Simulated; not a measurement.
**Na_Mg in Na2MgCl4 (Pbam): charge-transition levels and formation energies**

Wanted: the transition levels of a antisite in Na2MgCl4 (Pbam), from a cell of 42 host atoms with 1 Mg taken out and 1 Na put in.

Program: an electronic-structure code. Level of theory: place-levels on PBEsol runs: charge-transition levels and formation energies with image-charge correction and potential alignment at the atomic sites. Results are calculated unless marked as measured.

### Step 1. Set-up

The cell holds 42 atoms: 13 Na, 5 Mg and 24 Cl. Cell: a = 6.880 Å, b = 11.789 Å, c = 11.377 Å, α = 90.0°, β = 90.0°, γ = 90.0°. It derives from Na2MgCl4 (space group Pbam). Nearest the centre at fractional (0.500, 0.500, 0.667): Na33 at 0.00 Å, Cl37 at 2.46 Å, Cl38 at 2.46 Å, Cl28 at 2.55 Å, Cl27 at 2.55 Å, Cl42 at 2.55 Å, Cl41 at 2.55 Å, Mg19 at 3.79 Å.

Screening for the image-charge correction: ε∞ = (2.70, 2.76, 2.77), ε0 = (6.43, 8.70, 6.62), computed on the host (DFPT, PBEsol).

The cell's shortest repeat is 6.9 Å.

### Step 2. What was run first

A transition level is the Fermi level at which two charge states cost the same, so each charge needs its own total energy, at its own relaxed structure.

The atoms start from small random displacements, which break the site symmetry. Forces are taken at one point at (¼, ¼, ¼). The cell holds 1 electron more than the neutral one, with a uniform background that keeps it neutral on the whole.

One state's input; the others differ in charge, spin, start and seed, and in occupations where the table says so.

Contents of qm1.relax/input.yaml:

```yaml
crystal:
  lattice:
    - [6.87985061, 0.0, 0.0]
    - [0.0, 11.78917421, 0.0]
    - [0.0, 0.0, 11.37719258]
  atoms:
    - { symbol: Na, position: [0.08588898, 0.6808967, 0.16666667] }
    - { symbol: Na, position: [0.91411102, 0.3191033, 0.16666667] }
[... 2 atom lines left out ...]
    - { symbol: Mg, position: [0.5, 0.5, 0.0] }
[... 3 atom lines left out ...]
    - { symbol: Cl, position: [0.62053902, 0.30368962, 0.0] }
[... 5 atom lines left out ...]
    - { symbol: Na, position: [0.08588898, 0.6808967, 0.5] }
    - { symbol: Na, position: [0.91411102, 0.3191033, 0.5] }
    - { symbol: Na, position: [0.41411102, 0.1808967, 0.5] }
    - { symbol: Na, position: [0.58588898, 0.8191033, 0.5] }
    - { symbol: Mg, position: [0.5, 0.5, 0.33333333] }
[... 7 atom lines left out ...]
    - { symbol: Cl, position: [0.73629736, 0.54401789, 0.5] }
    - { symbol: Cl, position: [0.26370264, 0.45598211, 0.5] }
    - { symbol: Na, position: [0.08588898, 0.6808967, 0.83333333] }
    - { symbol: Na, position: [0.91411102, 0.3191033, 0.83333333] }
    - { symbol: Na, position: [0.41411102, 0.1808967, 0.83333333] }
    - { symbol: Na, position: [0.58588898, 0.8191033, 0.83333333] }
    - { symbol: Na, position: [0.5, 0.5, 0.66666667] }
[... 1 atom line left out ...]
    - { symbol: Cl, position: [0.12053902, 0.19631038, 0.66666667] }
    - { symbol: Cl, position: [0.87946098, 0.80368962, 0.66666667] }
    - { symbol: Cl, position: [0.62053902, 0.30368962, 0.66666667] }
    - { symbol: Cl, position: [0.37946098, 0.69631038, 0.66666667] }
[... 2 atom lines left out ...]
    - { symbol: Cl, position: [0.73629736, 0.54401789, 0.83333333] }
    - { symbol: Cl, position: [0.26370264, 0.45598211, 0.83333333] }
  host:
    repeats: [1, 1, 3]
    atoms:
      - { symbol: Na, position: [0.08588898, 0.6808967, 0.5] }
      - { symbol: Na, position: [0.91411102, 0.3191033, 0.5] }
      # ... 12 more atoms of the perfect host
total_charge: -1
basis:
  ecutwfc: 420
  xc_grid: 2
hamiltonian:
  xc: pbesol
kpoints:
  mp_grid: { grid: [1, 1, 1], shift: [0.25, 0.25, 0.25] }
scf:
  occupations: { method: fixed }
  max_iter: 60
output:
  forces: true
  charged_corrections:
    epsilon: [2.7, 2.76, 2.77]
    static_epsilon: [6.43, 8.7, 6.62]
    defect_position: [0.5, 0.5, 0.666667]
relax:
  f_tol: 0.02
  max_steps: 80
  random_displacement: { seed: 8354 }
checkpoint:
  write: "../qm1.relax.run"
  compress: false
  write_wavefunctions: true
  write_every: 100000
```

The run is started by

```sh
dft run input.yaml --threads 2 --pin off --max-ram 3768MiB --backend cpu --events-out ev --progress --plain --runs-dir out
```

The run of this state that the levels use, under PBEsol:

Contents of qm1.point/input.yaml:

```yaml
crystal:
  checkpoint: "../qm1.relax.run"
  host: checkpoint
total_charge: -1
basis:
  ecutwfc: 420
  xc_grid: 2
hamiltonian:
  xc: pbesol
kpoints:
  mp_grid: { grid: [1, 1, 1], shift: [0.25, 0.25, 0.25] }
scf:
  occupations: { method: fixed }
  max_iter: 60
output:
  forces: true
  eigenvalues: true
  charged_corrections:
    epsilon: [2.7, 2.76, 2.77]
    static_epsilon: [6.43, 8.7, 6.62]
    defect_position: [0.5, 0.5, 0.666667]
  eigenstates: { localisation: true }
  populations: true
  band_densities: [{ bands: [v1, v1] }, { bands: [c1, c1] }]
  write_density: true
  write_potential: true
  volumetric_format: npy
checkpoint:
  read: "../qm1.relax.run"
  write: "../qm1.point.run"
  compress: false
  write_wavefunctions: false
  write_every: 100000
```

Relaxations under PBEsol at one point at (¼, ¼, ¼); times on 2 threads of Arm Neoverse V2, shared host:

| charge | moment (μB) | occupations | outcome | steps | largest displacement against the far atoms (Å) | time |
| --- | --- | --- | --- | --- | --- | --- |
| −1 | 0 | fixed | converged | 5 | 0.22 | 54 s |
| 0 | 1 | fixed | converged | 5 | 0.24 | 2.8 min |

Single points under PBEsol at one point at (¼, ¼, ¼); times on 2 threads of Arm Neoverse V2, shared host:

| charge | moment (μB) | occupations | outcome | time |
| --- | --- | --- | --- | --- |
| −1 | 0 | fixed | converged | 13 s |
| 0 | 1 | fixed | converged | 33 s |

Distances (Å) from Na33 to the nearest atoms after relaxation with PBEsol:

| charge | moment (μB) | 1. | 2. | 3. | 4. | 5. | 6. |
| --- | --- | --- | --- | --- | --- | --- | --- |
| −1 | 0 | Cl 2.66 | Cl 2.66 | Cl 2.76 | Cl 2.76 | Cl 2.76 | Cl 2.76 |
| 0 | 1 | Cl 2.69 | Cl 2.69 | Cl 2.74 | Cl 2.74 | Cl 2.74 | Cl 2.74 |

### Step 3. Placing the levels, PBEsol

A charged cell interacts with its images and the background, and its potential has another zero than the host's. place-levels removes the first by a point-charge model, screened by the static dielectric constant since the ions have relaxed around the charge, and the second by comparing potentials at atoms far from the defect.

The host is a run of the defect-free crystal in the same cutoffs, grids and k-points, so that basis and sampling errors cancel in part in the differences. Chemical potentials are energies per atom of Mg (hcp) and Na (bcc), run with the same functional and cutoff.

Contents of levels.point.yaml:

```yaml
host:
  run: host.point.run
states: [qm1.point.run, q0_M1.point.run]
geometry_from:
  qm1.point.run: qm1.relax.run
  q0_M1.point.run: q0_M1.relax.run
  host.point.run: host.relax.run
chemical_potentials:
  Mg:
    energy: -1912.053531
    dataset: "<sha256 of the dataset>"
  Na:
    energy: -1475.868162
    dataset: "<sha256 of the dataset>"
```

The run is started by

```sh
dft place-levels levels.point.yaml -- --threads 2 --pin off --max-ram 3768MiB
```

Numbers of over 12 decimals in the logs are rounded to 6 here.

Output:

```text
[... repeated set-up lines and file paths are left out, and long positions are rounded to six places ...]
(0/-1) 0.346 eV above the valence edge, 4.569 eV under the conduction edge
formation energy of charge 0: +3.282 eV with the Fermi level at the valence edge
formation energy of charge -1: +3.628 eV with the Fermi level at the valence edge
  edges by pbesol of host.levels_from (<dir>), its mesh sampled to repeats of 13.30 Å (the valence edge +0.046 eV and the conduction edge -0.761 eV from those of the host's own run), gap 4.915 eV; the host is sampled to repeats of 13.30 Å
  the defect's cells are sampled to repeats of 13.30 Å, like sampling
  charge 0: +0.000 eV for its dipole among its images, +0.000 omitted
  charge -1: -54277.4523 eV with its correction of +0.328 eV, at epsilon [6.43, 8.7, 6.62], aligned at sites: -0.0567 eV, mean over 35 atomic sites at or beyond 3.44 Å from the defect at [0.5000, 0.5000, 0.6667], with -0.016181 for the charge's moments and [...]
  of states[1] (q0_M1.point.run): its alignment with the host at atomic sites is doubtful: the mean over the far sites moves by +0.0640 eV from their farther parts to their nearer, more than 0.05 eV. [...]
  of states[0] (qm1.point.run): how wide its charge is, is not read beside other atoms or cores, and a band state would take no correction. [...]
Finding the band edges on the unit cell
Warning: crystal.symmetry: narrowed to the stabiliser of the k-point mesh — unitary ops 8 → 2; [...]
scf.lower_state_search is light: the run mostly follows only what its SCF or, in some runs, a test of equal spin channels shows. [...]
Engine: dft, aarch64-unknown-linux-gnu
Pseudopotentials: kind: paw
Pseudopotential: Na, paw, valence charge 9, recommended cutoff 420 eV (normal), Na.paw, content sha256 <sha256 of the dataset>
Pseudopotential: Mg, paw, valence charge 10, recommended cutoff 420 eV (normal), Mg.paw, content sha256 <sha256 of the dataset>
Pseudopotential: Cl, paw, valence charge 7, recommended cutoff 420 eV (normal), Cl.paw, content sha256 <sha256 of the dataset>
Functional definition: PBEsol
  name "PBEsol"
  cite "Perdew et al., Phys. Rev. Lett. 100, 136406 (2008) doi:10.1103/PhysRevLett.100.136406"
  cite "Perdew, Burke & Ernzerhof, Phys. Rev. Lett. 77, 3865 (1996) doi:10.1103/PhysRevLett.77.3865"
  parent pbesol
  exchange = pbesol_x
  correlation = pbesol_c
Crystal: 14 atoms, lattice volume = 307.593 Å³
Basis set: ecut = 420 eV, 5997 PW (Γ), exchange–correlation on 96×160×54 points (8 copies of the dense FFT grid, shifted against one another)
Bands: 70, of which v1, the nominal top of the filled ones, is band 56 counted from 1 (55 counted from 0)
Symmetry: 2 space group operations
k-points: 3
Non-local potential: Na, projectors of the file, l = 0: 3, l = 1: 2, l = 2: 1
Non-local potential: Mg, projectors of the file, l = 0: 3, l = 1: 2, l = 2: 1
Non-local potential: Cl, projectors of the file, l = 0: 2, l = 1: 2, l = 2: 2
PAW form: soft (Blöchl's): semilocal exchange-correlation on the pseudo side does not see the compensation charge
PAW frozen core: Na, regenerated for the run's functional, and the local potential with it (the file was generated under x = pbe(κ = 0.804, μ = 0.219515), c = pbe(β = 0.066725))
PAW frozen core: Mg, regenerated for the run's functional, and the local potential with it (the file was generated under x = pbe(κ = 0.804, μ = 0.219515), c = pbe(β = 0.066725))
PAW frozen core: Cl, regenerated for the run's functional, and the local potential with it (the file was generated under x = pbe(κ = 0.804, μ = 0.219515), c = pbe(β = 0.066725))
PAW one-centre angular grid: Na, 110 points (default); XC on 64 Gauss nodes
PAW one-centre angular grid: Mg, 110 points (default); XC on 64 Gauss nodes
PAW one-centre angular grid: Cl, 110 points (default); XC on 64 Gauss nodes
Initial density: superposition of atomic densities (neutral atoms: chi_scale 0, normalization atom), corrected by the library's trained network
Initial wavefunctions: pseudopotential atomic-orbital guess
Functional: x = pbesol(κ = 0.804, μ = 0.123457), c = pbesol(β = 0.046)
SCF iter   1: F=—  HF=-18239.723440 eV  |F-HF|=—  |Δ(HF+E_count)|=         —  Δρ=3.79e-3  dr2=5.54e-2  ethr=1.77e-3  ⟨swp⟩=5.7  Hψ=791  notcnv=0  defer=34
all-band conjugate gradients solve this SCF's bands
preconditioner: auto → Resta (q_TF=auto, 2.305 Å⁻¹)  ε∞=2.9  [insulator: Δε(μ)=5.666 eV  Ē_g=12.282 eV  n_scr=66 (ndim 8)  ℏωp=16.9 eV  f_vac=0.066  ε∞_Penn≈2.9]
SCF iter   2: F=—  HF=-18239.705904 eV  |F-HF|=—  |Δ(HF+E_count)|=   1.75e-2  Δρ=1.36e-3  dr2=7.08e-3  ethr=4.95e-5  ⟨swp⟩=2.0  Hψ=349  notcnv=0  defer=36
SCF iter   3: F=—  HF=-18239.704493 eV  |F-HF|=—  |Δ(HF+E_count)|=   1.41e-3  Δρ=3.78e-4  dr2=3.36e-4  ethr=6.32e-6  ⟨swp⟩=2.0  Hψ=308  notcnv=0  defer=36
SCF iter   4: F=—  HF=-18239.704597 eV  |F-HF|=—  |Δ(HF+E_count)|=   1.04e-4  Δρ=5.70e-5  dr2=8.64e-6  ethr=3.00e-7  ⟨swp⟩=3.0  Hψ=303  notcnv=0  defer=36
SCF iter   5: F=—  HF=-18239.704661 eV  |F-HF|=—  |Δ(HF+E_count)|=   6.37e-5  Δρ=1.90e-5  dr2=9.23e-7  ethr=7.71e-9  ⟨swp⟩=2.0  Hψ=347  notcnv=0  defer=31
SCF iter   6: F=-18239.704662 eV  HF=-18239.704662 eV  |F-HF|=2.16e-8  |Δ(HF+E_count)|=   1.16e-6  Δρ=2.82e-6  dr2=3.75e-8  ethr=8.93e-11  ⟨swp⟩=14.7  Hψ=1175  notcnv=0
SCF 1 converged in 6 iterations: F = -18239.704662 eV  dr2 = 3.75e-8
  greatest PAW one-centre occupation: 1.000 electrons in one spin orbital (limit 2), on the Mg atom at site 5 (counted from 0), in its partial waves of l = 0
NSCF: frozen V_eff on 112 k-points
NSCF: frozen V_eff on 112 k-points
[...]
SCF converged after 6 iterations
Free energy (F): -18239.704662 eV
Harris-Foulkes:  -18239.704662 eV  (|F-HF|=2.16e-8)
Internal energy: -18239.704662 eV  (E = F + TS)
E sigma→0 (E₀):  -18239.704662 eV
Fermi energy:    1.801955 eV
--- Per-component energies (eV) ---
  E_band       = -1725.237541
  E_kinetic    = 1929.821880
  E_local      = -10670.954910  (includes V_loc(G=0)·N_el)
  E_nonlocal   = 886.602596
  E_hartree    = 3784.587134
  E_xc         = -1063.184171
  E_vxc        = -1249.933853  (∫ρ·V_xc dr)
  E_paw        = -6711.949971  (= ΣΔE_a)
  E_vpaw       = -189.947171  (= ΣTr[D̂ρ^β])
  E_aug_tail   = 0.000681  (compensation charges beyond the density's cutoff)
  E_ewald      = -6395.591857
  E_core_change = 0.963956  (= ΣΔE_core)
  E_smearing   = -0.000000  (= −TS)
  E_closure    = -0.000000  (closes the sum)
  Σ components = -18239.704662   (vs F -18239.704662, Δ=0.00e0)
  [band-id]    e_kinetic+e_local+e_nonlocal+2·e_hartree+e_vxc+e_vpaw+e_augmentation_tail = -1725.236510   (vs E_band -1725.237541, Δ=1.03e-3)
--- Band table (eV) ---
  k-point 0: bands = ["-71.2507", "-71.2492", "-46.9983", "-46.9983", [... 62 left out ...] "10.5663", "10.7791", "11.5511", "11.5818"]
  k-point 1: bands = ["-71.2507", "-71.2491", "-46.9979", "-46.9978", [... 62 left out ...] "10.7708", "10.9640", "11.1813", "11.4195"]
  [... further k-points left out ...]
  band table: 70 of 70 bands, residual norms ≤ 1.0e-3 eV; checked for missing levels (by up to 7 random probe vectors, on a GPU possibly others besides, in at most 1 round, or by a solve in the whole basis): settled at every k-point
Analysis tables were printed to stdout; those that stand in <dir> are files there too
```

Wall time 3.9 min (2 threads of Arm Neoverse V2, shared host).

Reading the cycles: dr2 is the Hartree energy of the density residual (eV), the measure of convergence; HF is the Harris–Foulkes estimate of the energy, which meets the free energy F at convergence.

Levels between the charges placed, in eV above the valence top:

|  | gap (eV) | (0/−1) |
| --- | --- | --- |
| PBEsol | 4.91 | 0.35 |

Corrections by state:

| charge | moment (μB) | image terms and alignment (eV) | band filling (eV) | ε used | over the lowest of its charge, as the program ranks them, band filling apart (eV) |
| --- | --- | --- | --- | --- | --- |
| 0 | 1.0 | 0.000 | - | - | 0.000 |
| −1 | 0.0 | 0.328 | - | principal values (6.43, 6.62, 8.70) | 0.000 |

From the program's caveats on the states, each cut to its opening words:

- charge 0 (1 μB): its alignment with the host at atomic sites is doubtful: the mean over the far sites moves by +0.0640 eV from their farther parts to their nearer, more than [...]
- charge 0 (1 μB): its displacements don't fall off away from the defect: farther atoms stand 0.021 Å off the host's places
- charge −1: how wide its charge is, is not read beside other atoms or cores, and a band state would take no correction
- charge −1: its displacements don't fall off away from the defect: farther atoms stand 0.06 Å off the host's places

Chemical potentials of the elements' reference phases, run alike. Formation energy by charge state (elemental references; gap 4.91 eV):

| charge | at valence top (eV) | at conduction bottom (eV) | correction included (eV) |
| --- | --- | --- | --- |
| 0 | 3.28 | 3.28 | 0.00 |
| −1 | 3.63 | -1.29 | 0.33 |

Fermi level (eV), lowest formation energy (eV) and a bar from the least value:
```
     0.00       3.28 ##############################
     0.45       3.18 #############################
     0.89       2.74 ##########################
     1.34       2.29 #######################
     1.79       1.84 #####################
     2.23       1.40 ##################
     2.68       0.95 ###############
     3.13       0.50 ############
     3.58       0.05 #########
     4.02      -0.39 ######
     4.47      -0.84 ###
     4.91      -1.29
```

Transition levels lie at 0.35 eV (0/−1) above the valence top. The formation energy turns negative for some Fermi levels (elemental references), which would push the Fermi level away from there.

### Step 4. Outcome

- gap of the host: 4.91 eV (PBEsol)
- level (0/minus 1): 0.35 eV above the valence top
- lowest of the charges placed, just above the valence top (0.02 eV): 0
- lowest of the charges placed, just below the conduction bottom (0.02 eV): −1
- lowest formation energy at mid-gap of the charges run, elemental references: 1.17 eV

In words: Of the charges placed (−1 and 0), the lowest changes at 0.35 eV (0/−1) above the valence top, in a gap of 4.91 eV. Charges above 0 and below −1 were not placed, so these runs say nothing of levels that involve them. States placed: 0 at 1 μB; −1 at 0 μB. Other spin states or structures, where not listed, weren't placed. The program doubts the alignment of potentials for at least one state, a sign that the cell is small. What this leaves open: one k-point off the zone centre stands for the whole zone; the images are only 6.9 Å apart; PBEsol makes the gap too small and tends to spread out bound carriers; where a gas molecule sets a chemical potential or the host's formation energy, its binding is uncorrected.

[Logs are printed without paths, hosts, clocks, repeated set-up lines and the standing remarks that a program may print on its own settings, such as how far it seeks lower states.]

[Hosts, paths, dates, database ids (printed as entryN), source tags and the programs' standing remarks are cut or masked in the printed files.]

[Where a table of states has a column of steps, it counts the stored structures, which are thinned; the runs took as many ionic steps or more.]

[A defect's name tells the site on which it was built; relaxed atoms can leave that site.]

[For some hosts the program warned that the k-mesh of the response run may be too coarse for force constants and the static dielectric constant; such warnings are not shown here.]
